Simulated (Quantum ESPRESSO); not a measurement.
# Density vectors, real-space grid and wave-function memory in a plane-wave calculation of L1₀ FePt

L1₀ FePt is the ordered tetragonal alloy of interest for magnetic recording because of its strong magnetic anisotropy. Before a plane-wave calculation is started, it is useful to know how many reciprocal-lattice vectors the density needs, how fine its real-space grid must be, and how much memory the wave functions take. All three follow from the cell and the cutoffs.

The cell here has four atoms: it is the two-atom tetragonal cell doubled along vector 2. Its volume was deliberately enlarged by about 4 % for this run, so the lengths below are not the equilibrium ones. The starting structure came from the Crystallography Open Database.

| quantity | symbol | value | unit | origin |
| --- | --- | --- | --- | --- |
| volume of the cell | V | 57.39 | Å³ | from the cell |
| length of cell vector 1 | ∣a_1∣ | 2.759 | Å | from the cell |
| length of cell vector 2 | ∣a_2∣ | 5.519 | Å | from the cell |
| length of cell vector 3 | ∣a_3∣ | 3.769 | Å | from the cell |
| cutoff of the wave functions | E_c | 544.2 | eV | setting of the run |
| cutoff of the density | E_ρ | 3810 | eV | setting of the run |
| potentials | set | GBRV 1.5 PBE | – | setting of the run |
| states at each k-point | N_b | 42 | – | computed [1] |
| irreducible k-points | N_k | 108 | – | computed [1] |
| spin channels | N_s | 2 | – | setting of the run |
| hardware | host | Intel(R) Xeon(R) 6975P-C (Granite Rapids), 2 processes in 2 pools of k-points | – | computed [1] |

[1] Computed: Quantum ESPRESSO 7.5, DFT, PBE, plane waves with GBRV 1.5 PBE potentials, no spin-orbit coupling.

Constants: ħ^2/2m_0 = 3.81 eV Å².

## A student's solution for the vectors and the grid (contains a mistake)

> Plane waves up to the cutoff fill a sphere in reciprocal space, so the density needs
>
> N_G = V(E_c/(ħ²/2m₀))^(3/2)/6π² = 57.39 × (544.2/3.81)^1.5/(6π²) = 1654 vectors.
>
> For the grid I use G_ρ = √(3810/3.81) = 31.623 Å⁻¹. Taking twice the integer part of G_ρ∣a_i∣/2π, plus one, and raising it to a product of 2, 3 and 5 gives 27 × 60 × 40 points.

## Tutor's comments: the density reaches further than the wave functions

The grid is right, but the count uses the wrong cutoff. The student put E_c, which limits the wave functions, where E_ρ belongs. The two results contradict each other: 1654 vectors would fill less than 3 % of the grid, whereas a sphere that just fits inside a box fills about half of it.

To see why the density needs its own cutoff, start from the expansion of a Bloch state:

ψ_k(r) = V^(−1/2) Σ_G c_G exp[i(k + G)·r], with ħ²∣k + G∣²/2m₀ ≤ E_c

The product ψ*ψ contains the terms

c*_G′ c_G exp[i(G − G′)·r]

Both k + G and k + G′ lie in a sphere of radius G_c, where ħ²G_c²/2m₀ = E_c. Their difference can therefore be as long as 2G_c. Energy goes as the square of the length, so the product needs E_ρ = 4E_c.

The GBRV potentials are ultrasoft. They add augmentation charges near the nuclei that vary more sharply than this product, and so call for a larger ratio. The run has

E_ρ/E_c = 3810/544.2 = 7.00

## Counting vectors in the sphere

The reciprocal vectors b_j are defined by a_i·b_j = 2πδ_ij. The cell they span has volume (2π)³/V, and each lattice vector G owns one such cell. The volume of the sphere is

∫₀^G 4πq² dq = 4πG³/3

Replacing the count of discrete points by a ratio of volumes, which is the one approximation in this step, gives

N = (4πG³/3) × V/(2π)³ = VG³/6π²

For the density, the radius and the count are

G_ρ = √(E_ρ/(ħ²/2m₀)) = √(3810/3.81) = 31.623 Å⁻¹

N_G = 57.39 × 31.623³/(6π²) = 1.815×10⁶/(6π²) = 30650

## From the sphere to the grid

Write G = m₁b₁ + m₂b₂ + m₃b₃. Then G·a_i = 2πm_i, and since a scalar product cannot exceed the product of the lengths,

∣m_i∣ ≤ G_ρ∣a_i∣/2π

The bounds are

m₁: 31.623 × 2.759/2π = 13.89

m₂: 31.623 × 5.519/2π = 27.78

m₃: 31.623 × 3.769/2π = 18.97

The largest whole indices are 13, 27 and 18. On n equally spaced points, waves with indices m and m + n are identical, so keeping all indices from −m to +m distinct takes 2m + 1 points. This gives 27, 55 and 37. Fast Fourier transforms work best when the number of points has only small prime factors; the next numbers with none above 5 are

n₁ = 27, n₂ = 60, n₃ = 40

The spacings are about 0.10, 0.092 and 0.094 Å. The sphere fills

f = 30650/(27 × 60 × 40) = 0.473

In a large orthogonal cell, before any rounding, the share would be that of a sphere in its enclosing cube, (4πG³/3)/(2G)³ = π/6, or about 0.52. The corrected count passes the test that the student's count fails.

## Memory of the wave functions

The wave-function sphere is centred on −k, but its volume does not depend on k. Since N varies as G³, and hence as E^(3/2), the typical number of plane waves per k-point is, to three figures,

N_pw = N_G/(E_ρ/E_c)^(3/2) = 30650/7.00^1.5 = 1650

This is what the student had in fact counted.

Each coefficient is a complex number in double precision and takes 16 bytes. One k-point and one spin need

16N_pwN_b = 16 × 1650 × 42 = 1.109×10⁶ bytes

All k-points and both spins together need

M_ψ = 1.109×10⁶ × 108 × 2/2²⁰ = 228 MiB

## Comparison with the program

| quantity | estimate | reference | unit | estimate less reference |
| --- | --- | --- | --- | --- |
| vectors of the density, against the program's count | 30650 | 30605 (a) | – | +45 (+0.1 %) |
| grid along vector 1, against the grid used | 27 | 27 (a) | – | 0 |
| grid along vector 2, against the grid used | 60 | 60 (a) | – | 0 |
| grid along vector 3, against the grid used | 40 | 40 (a) | – | 0 |
| wave functions, beside the peak memory of the run | 228 | 450 (a) | MiB | −222 (−49 %) |

(a) Full calculation, as in [1].

The reference is the Quantum ESPRESSO run with the same cell and cutoffs. It tests the counting, not whether the cutoffs are high enough for FePt.

The vector counts agree. In this orthogonal cell a general vector comes with seven mirror images, so points enter the sphere in groups of eight. The difference of 45 is only about six such groups, which is the ordinary scatter of a lattice count about the volume estimate. The grid agrees in all three directions.

The memory row sets two different quantities side by side, so its difference is not an error of the estimate. The peak also includes grids, augmentation tables, mixing history and work arrays. The wave functions may be kept on disk, in which case the full 228 MiB need not be in memory at once. These figures alone cannot divide the peak among its parts.

## What limits the accuracy

For a fixed cell the cutoffs are exact settings, and only the scatter of the lattice count remains. If the cell is still to be relaxed, its lengths are the limiting input. N_G varies as VE_ρ^(3/2), so a change of 1 % in all three lengths, a common size of error for PBE in metals, changes the count by about 3 %.

The grid changes in jumps, and vector 1 is close to one. An increase of ∣a₁∣ by just under 1 %, or of E_ρ by just under 2 %, brings m₁ to 14; 29 points are then needed and 30 are used. The same small increase leaves the other two directions at 60 and 40.

The wave-function memory varies as VE_c^(3/2)N_bN_kN_s. Raising E_ρ alone enlarges the density sphere and its grid but leaves this memory unchanged.

Measured cost: 1.8 min on 2 MPI ranks of Intel Xeon 6975P-C (Granite Rapids), shared host (Quantum ESPRESSO's pw.x, SCF, PBE, spin-polarised, FePt, 4 atoms, k-mesh 10×5×10, cutoff 544.2 eV).
